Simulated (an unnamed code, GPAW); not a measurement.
# BiSb (model structure): what the settings do to the optical spectrum

Settings are changed, step by step, from a base run on BiSb (model structure). The structure is a model built here, which may or may not match a known phase. The cell is first relaxed with the unnamed code.

Method: DFT, revPBE, plane-wave PAW (GPAW data sets), scalar-relativistic, RPA, optical limit, in GPAW 26.7.0.

**1. Starting point**

The cell holds 2 atoms: 1 Bi and 1 Sb. Cell: a = 4.477 Å, b = 4.477 Å, c = 26.866 Å, α = 90.0°, β = 90.0°, γ = 60.0°. All As replaced by Bi in a single layer of SbAs. Vacuum lies along c. The height across the vacuum is the one that the program set for its solve, not the one typed.

**2. Relaxation**

The structure was built or cut out here, so it is relaxed before any spectrum is computed.

This step: DFT, revPBE, plane-wave PAW, default files, scalar-relativistic, relaxation (unnamed code).

input.yaml

```yaml
crystal:
  lattice:
    - [4.4766983149, 2.9e-09, 0.0]
    - [2.2383491549, 3.8769344672, 0.0]
    - [0.0, 0.0, 17.39222307]
  atoms:
    - { symbol: Bi, position: [0.0, 0.0, 0.45592673] }
    - { symbol: Sb, position: [0.6666666667, 0.6666666667, 0.54407327] }
  periodic: [true, true, false]
kpoints:
  mp_grid: { grid: [6, 6, 1] }
scf:
  occupations: { method: fermi_dirac, width: 0.05 }
hamiltonian:
  xc: revpbe
output:
  forces: true
  stress: true
relax:
  f_tol: 0.02
  max_steps: 50
  cell: {}
```

Started as:

```sh
dft run input.yaml --threads 1 --pin off --max-ram 4096MiB --backend cpu --events-out ev --progress --plain --runs-dir out
```

Numbers of over 12 decimals in the logs are rounded to 6 here.

Log:

```text
[...]
F+E_penalty+E_count = -18898.25706193 eV   max|allowed force component| = 5.350e-3 eV/Å   (the final SCF, on the basis selected at the relaxed cell)
  cell:  # Å, volume = 428.8166 Å³
    - [4.293070, 2.802376856546654e-9, 0]
    - [2.146535, 3.717908, 0]
    - [0, 0, 26.866129]
  atoms:
    - { symbol: Bi, position: [-1.1102230246574683e-16, -3.700743415524894e-17, 0.292598] }
    - { symbol: Sb, position: [0.666667, 0.666667, 0.354769] }
[key lines of the parts left out:]
SCF converged after 7 iterations
Free energy (F): -18898.257062 eV
Fermi energy:    -3.984000 eV
P = ½ c Tr σ = 0.0009 N/m
```

Wall time 31 s (1 thread of Arm Neoverse V2, shared host); peak memory 0.5 GiB.

With the open boundary the program solves in a cell lengthened to 26.9 Å along the normal; volumes below are of that cell.

The steps of the relaxation:

```
step  energy less that of the first step (eV)  largest force component (eV/Å)  volume (Å³)
   1                                   0.0000                          0.5025       466.28
   2                                   0.0350                          1.1408       444.22
   3                                  -0.0523                          0.1208       450.73
   4                                  -0.0661                          0.1818       439.70
   5                                  -0.0734                          0.0539       428.54
   6                                  -0.0736                          0.0055       428.82
  7*                                  -0.0725                          0.0053       428.82
```

Relaxation steps marked * repeat the geometry before them on a plane-wave basis chosen anew for their cell, so energy and pressure can jump there. Relaxation step 2 was tried and not accepted.

The run keeps the 6 symmetry operations that it works with, so distortions that break them were not tested.

```
cell as run  before  after  change
      a (Å)   4.477  4.293  -4.1 %
      b (Å)   4.477  4.293  -4.1 %
```

The atoms that moved most (Å, along periodic axes as changes of fractional coordinates times the final cell, across vacuum about the mean position):

```
atom     dx     dy      dz  length
 Bi1  0.000  0.000  -0.069   0.069
 Sb2  0.000  0.000   0.069   0.069
```

The relaxed structure:

```xyz
2
Lattice="4.2931 0.0000 0.0000 2.1465 3.7179 0.0000 0.0000 0.0000 26.8661" Properties=species:S:1:pos:R:3
Bi    0.0000    0.0000    7.8610
Sb    4.2931    2.4786    9.5313
```

The relaxation ends with a largest force component of 0.0053 eV/Å.

**3. Ground state**

First the ground state: is it a metal or has it a gap?

This step: DFT, revPBE, plane-wave PAW (GPAW data sets), scalar-relativistic, ground state (GPAW 26.7.0).

The cell differs from the one that the last finished run ended in (c 26.866 → 17.392 Å).

gs.py

```python
from ase import Atoms
from ase.dft.bandgap import bandgap
from gpaw import GPAW, PW, FermiDirac

atoms = Atoms(['Bi', 'Sb'],
              cell=[[4.293069897525, 0.000000002814, 0.000000000000],
                    [2.146534946325, 3.717907592886, 0.000000000000],
                    [0.000000000000, 0.000000000000, 17.392223070000]],
              scaled_positions=[[1.000000000000, 1.000000000000, 0.451981672600],
                                [0.666666666667, 0.666666666667, 0.548018327400]],
              pbc=[True, True, False])
atoms.calc = GPAW(mode=PW(500), xc='revPBE', kpts={'size': (6, 6, 1), 'gamma': True},
                  occupations=FermiDirac(0.05), maxiter=150, txt='gs.txt')
print('energy (eV)', atoms.get_potential_energy())
print('Fermi level (eV)', atoms.calc.get_fermi_level())
print('valence electrons', atoms.calc.get_number_of_electrons())
print('gap (eV)', bandgap(atoms.calc, output=None)[0])
print('direct gap (eV)', bandgap(atoms.calc, direct=True, output=None)[0])
atoms.calc.write('gs.gpw')
```

Started as:

```sh
OMP_NUM_THREADS=1 python gs.py
```

Log:

```text
__  _  _
 | _ |_)|_||  |
 |__||  | ||/\| - 26.7.0

Versions:
  Python: 3.12.14
  ASE:    3.29.0
  Numpy:  2.5.5
  Scipy:  1.18.1
  Libxc:  7.0.0

Input parameters:
  mode=PW(ecut=500.0),
  kpts=MonkhorstPack(size=(6, 6, 1), gamma=True),
  maxiter=150,
  occupations=Occupations(name='fermi-dirac', width=0.05, fixmagmom=False),
  xc=XC(name='revPBE')

Diagonalizing LCAO Hamiltonian
Converting LCAO to pw mode

       Sb

[...]
|          8 |       -24.495 |     2.000 |
[...]
|         16 |         0.636 |     0.000 |
|         17 |         0.636 |     0.000 |

Gap: 1.004 eV
Transition (v -> c):
  (s=0, k=0, n=14, [0.00, 0.00, 0.00]) -> (s=0, k=0, n=15, [0.00, 0.00, 0.00])
No difference between direct/indirect transitions
vacuum-level: 2.486  # V

--- standard output ---
energy (eV) -8.378201
Fermi level (eV) -1.526957
valence electrons 30.0
gap (eV) 1.003958
direct gap (eV) 1.003958
[key lines of the parts left out:]
Converged in 12 steps
Free energy:      -8.378203
dipole moment: (-6.430709, 15.526948, -0.070515)  # |e|*Ang
```

This step gave:

| Quantity | Value |
| --- | --- |
| energy | -8.378 eV |
| Fermi energy | -1.527 eV |
| gap on the k-mesh | 1.004 eV |
| direct gap on the mesh | 1.004 eV |
| electrons | 30 |

There is a gap, 1.00 eV on this mesh (points off the mesh can give less), so no carriers' term is needed.

**4. Bands for the response**

At the fixed density, many empty bands are solved on the mesh of the response, since the spectrum sums over them.

This step: DFT, revPBE, plane-wave PAW (GPAW data sets), scalar-relativistic, bands at fixed density (GPAW 26.7.0).

nscf.py

```python
from ase.dft.bandgap import bandgap
from gpaw import GPAW, FermiDirac

calc = GPAW('gs.gpw').fixed_density(kpts={'size': (18, 18, 1), 'gamma': True}, nbands=60, convergence={'bands': 54},
                                    occupations=FermiDirac(0.001), txt='nscf.txt')
print('gap (eV)', bandgap(calc, output=None)[0])
print('direct gap (eV)', bandgap(calc, direct=True, output=None)[0])
print('top band over the Fermi level (eV)', min(calc.get_eigenvalues(kpt=k)[53] for k in range(len(calc.get_ibz_k_points()))) - calc.get_fermi_level())
calc.write('full.gpw', mode='all')
```

Started as:

```sh
OMP_NUM_THREADS=1 python nscf.py
```

Log:

```text
Diagonalizing LCAO Hamiltonian
Converting LCAO to pw mode
convergence criteria:
- Maximum integral of absolute [eigenst]ate change: 4e-08 eV^2 / valence electron
maximum number of iterations: 150

SCF iterations
|iter     |      energy | eigst |  dens |
|iter:   1||             | +3.58 |       |
|iter:   2||             | +2.22 |       |
|iter:   3||             | +1.43 |       |
[...]
|iter:  14||             | -6.70 |       |
|iter:  15||             | -7.18 |       |
|iter:  16||             | -7.65c|       |
SCF steps: 16
  __  _  _
 | _ |_)|_||  |
 |__||  | ||/\| - 26.7.0

Versions:
  Python: 3.12.14
  ASE:    3.29.0
  Numpy:  2.5.5
  Scipy:  1.18.1
  Libxc:  7.0.0

Input parameters:
  mode=PW(ecut=500.0),
  convergence={'bands': 54},
  gpts=array([24, 24, 90]),
  kpts=MonkhorstPack(size=(18, 18, 1), gamma=True),
  maxiter=150,
  nbands=60,
  occupations=Occupations(name='fermi-dirac', width=0.001, fixmagmom=False),
  parallel={},
  xc=XC(name='revPBE')

--- standard output ---
gap (eV) 1.003958
direct gap (eV) 1.003958
top band over the Fermi level (eV) 15.837970
```

**5. Dielectric function, RPA**

Transitions between filled and empty bands, summed over the zone, give the optical response, so mesh, band count and broadening shape it.

The induced potential is part of this response.

This step: DFT, revPBE, plane-wave PAW (GPAW data sets), scalar-relativistic, RPA, optical limit (GPAW 26.7.0).

df.py

```python
from gpaw.response.df import DielectricFunction

df = DielectricFunction('full.gpw', frequencies={'type': 'nonlinear', 'domega0': 0.03, 'omega2': 8},
                        ecut=80,
                        eta=0.1,
                        nbands=54,
                        truncation='2D',
                        txt='df.txt')
for direction in ['x', 'z']:
    df.get_polarizability(xc='RPA', direction=direction, filename=f'df_{direction}.csv')
```

Started as:

```sh
OMP_NUM_THREADS=1 python df.py
```

Log:

```text
Using integrator: PointIntegrator
NonLinearFrequencyDescriptor(from 0.000 to 46.201 eV, 455 points)
Nonperiodic BCs:  [False False  True]
Using integrator: PointIntegrator
NonLinearFrequencyDescriptor(from 0.000 to 46.201 eV, 455 points)
Nonperiodic BCs:  [False False  True]

Calculating chi0 body with:
    Ground state adapter containing:
    Number of spins: 1
    Number of kpoints: 324
    Number of irreducible kpoints: 37
    Number of completely occupied states: 15
    Number of partially occupied states: 15

    Linear response parametrization:
    q_c: [0.0, 0.0, 0.0]
[...]
Calculating chi0 optical extensions with:
    Ground state adapter containing:
    Number of spins: 1
    Number of kpoints: 324
    Number of irreducible kpoints: 37
    Number of completely occupied states: 15
    Number of partially occupied states: 15

    Linear response parametrization:
    Number of frequency points: 455
    Planewave cutoff: 80.0
    Number of bands: 54
    Number of planewaves: 439
    Broadening (eta): 0.1
Integrating chi0 head and wings.

Symmetries of q_c:
    Direct symmetries (Uq -> q): 6
    Indirect symmetries (TUq -> q): 6
In total 12 allowed symmetries.

37 groups of equivalent kpoints. 88.580247% reduction.

Integral kind: spectral function wings
```

Read-outs, printed or worked out from the files:

* static polarisability along x: 5.872 Å
* strongest absorbance peak: 3.299 eV
* peak absorbance: 14.43 %

The absorbance of the free sheet, E ∥ x has structure finer than the step of the table below, so its rows give means over 0.5 eV, whole bins alone (the curve runs from 0 to 15.8 eV). Peaks (eV: height): 2.43: 11.5, 3.30: 14.4, 3.85: 11.3, 4.79: 10.3, 14.77: 3.36.

Values under the direct gap are tails of Lorentzian lines. Table of absorbance of the free sheet, E ∥ x by photon energy; means over each step:

```
photon energy (eV)  absorbance of the free sheet, E ∥ x (%)
               0.5                                   0.0876
               1.0                                     1.20
               1.5                                     2.62
               2.0                                     8.01
               2.5                                     10.2
               3.0                                     11.0
               3.5                                     11.2
               4.0                                     10.3
               4.5                                     9.15
               5.0                                     8.19
               5.5                                     5.51
               6.0                                     4.47
               6.5                                     3.98
               7.0                                     4.07
               7.5                                     3.29
               8.0                                     2.92
               8.5                                     3.00
               9.0                                     3.04
               9.5                                     2.24
              10.0                                     1.97
              10.5                                     1.91
              11.0                                     1.78
              11.5                                     1.53
              12.0                                     1.54
              12.5                                     1.62
              13.0                                     1.49
              13.5                                     1.43
              14.0                                     1.65
              14.5                                     2.21
              15.0                                     2.42
              15.5                                     1.46
```

**6. Scissors of 0.5 eV**

A scissors shift moves all empty bands up rigidly, as a cheap stand-in for the quasiparticle correction.

df.py: that of step 5 with these lines changed.

```diff
@@ -7,4 +7,5 @@
                         truncation='2D',
+                        eshift=0.5,
                         txt='df.txt')
-for direction in ['x', 'z']:
+for direction in ['x']:
     df.get_polarizability(xc='RPA', direction=direction, filename=f'df_{direction}.csv')
```

Started as:

```sh
OMP_NUM_THREADS=1 python df.py
```

Log:

```text
Using integrator: PointIntegrator
NonLinearFrequencyDescriptor(from 0.000 to 46.201 eV, 455 points)
Nonperiodic BCs:  [False False  True]
Using integrator: PointIntegrator
NonLinearFrequencyDescriptor(from 0.000 to 46.201 eV, 455 points)
Nonperiodic BCs:  [False False  True]

Calculating chi0 body with:
    Ground state adapter containing:
    Number of spins: 1
    Number of kpoints: 324
    Number of irreducible kpoints: 37
    Number of completely occupied states: 15
    Number of partially occupied states: 15

    Linear response parametrization:
    q_c: [0.0, 0.0, 0.0]
[...]
Calculating chi0 optical extensions with:
    Ground state adapter containing:
    Number of spins: 1
    Number of kpoints: 324
    Number of irreducible kpoints: 37
    Number of completely occupied states: 15
    Number of partially occupied states: 15

    Linear response parametrization:
    Number of frequency points: 455
    Planewave cutoff: 80.0
    Number of bands: 54
    Number of planewaves: 439
    Broadening (eta): 0.1
Integrating chi0 head and wings.

Symmetries of q_c:
    Direct symmetries (Uq -> q): 6
    Indirect symmetries (TUq -> q): 6
In total 12 allowed symmetries.

37 groups of equivalent kpoints. 88.580247% reduction.

Integral kind: spectral function wings
```

This step gave:

```
static polarisability along x : 4.892 Å
strongest absorbance peak     : 3.799 eV
peak absorbance               : 16.37 %
```

The absorbance of the free sheet has structure finer than the step of the table below, so its rows give means over 0.5 eV, whole bins alone (the curve runs from 0 to 15.8 eV). Peaks (eV: height): base run 2.43: 11.5, 3.30: 14.4, 3.85: 11.3, 4.79: 10.3, 14.77: 3.36; scissors of 0.5 eV 1.91: 5.04, 2.94: 13.7, 3.81: 16.4, 4.33: 12.7, 5.32: 11.5, 15.25: 3.53.

The runs together. Table of absorbance of the free sheet by photon energy; means over each step:

```
photon energy (eV)  base run (%)  scissors of 0.5 eV (%)
               0.5        0.0876                  0.0268
               1.0          1.20                   0.189
               1.5          2.62                    1.80
               2.0          8.01                    3.50
               2.5          10.2                    9.82
               3.0          11.0                    12.1
               3.5          11.2                    12.7
               4.0          10.3                    12.7
               4.5          9.15                    11.6
               5.0          8.19                    10.2
               5.5          5.51                    9.12
               6.0          4.47                    6.12
               6.5          3.98                    4.95
               7.0          4.07                    4.34
               7.5          3.29                    4.39
               8.0          2.92                    3.55
               8.5          3.00                    3.13
               9.0          3.04                    3.21
               9.5          2.24                    3.23
              10.0          1.97                    2.38
              10.5          1.91                    2.10
              11.0          1.78                    2.03
              11.5          1.53                    1.89
              12.0          1.54                    1.62
              12.5          1.62                    1.63
              13.0          1.49                    1.72
              13.5          1.43                    1.57
              14.0          1.65                    1.51
              14.5          2.21                    1.73
              15.0          2.42                    2.31
              15.5          1.46                    2.56
```

The static polarisability goes from 5.87 to 4.89 Å and the strongest peak goes from 3.30 to 3.80 eV.

[end of part 1 of 3]

[Machine, clock and banner lines and Python warnings are left out of the logs.]

[Logs are printed without paths, hosts, clocks, repeated set-up lines and the standing remarks that a program may print on its own settings, such as how far it seeks lower states.]

[Hosts, paths, dates, database ids (printed as entryN), source tags and the programs' standing remarks are cut or masked in the printed files.]
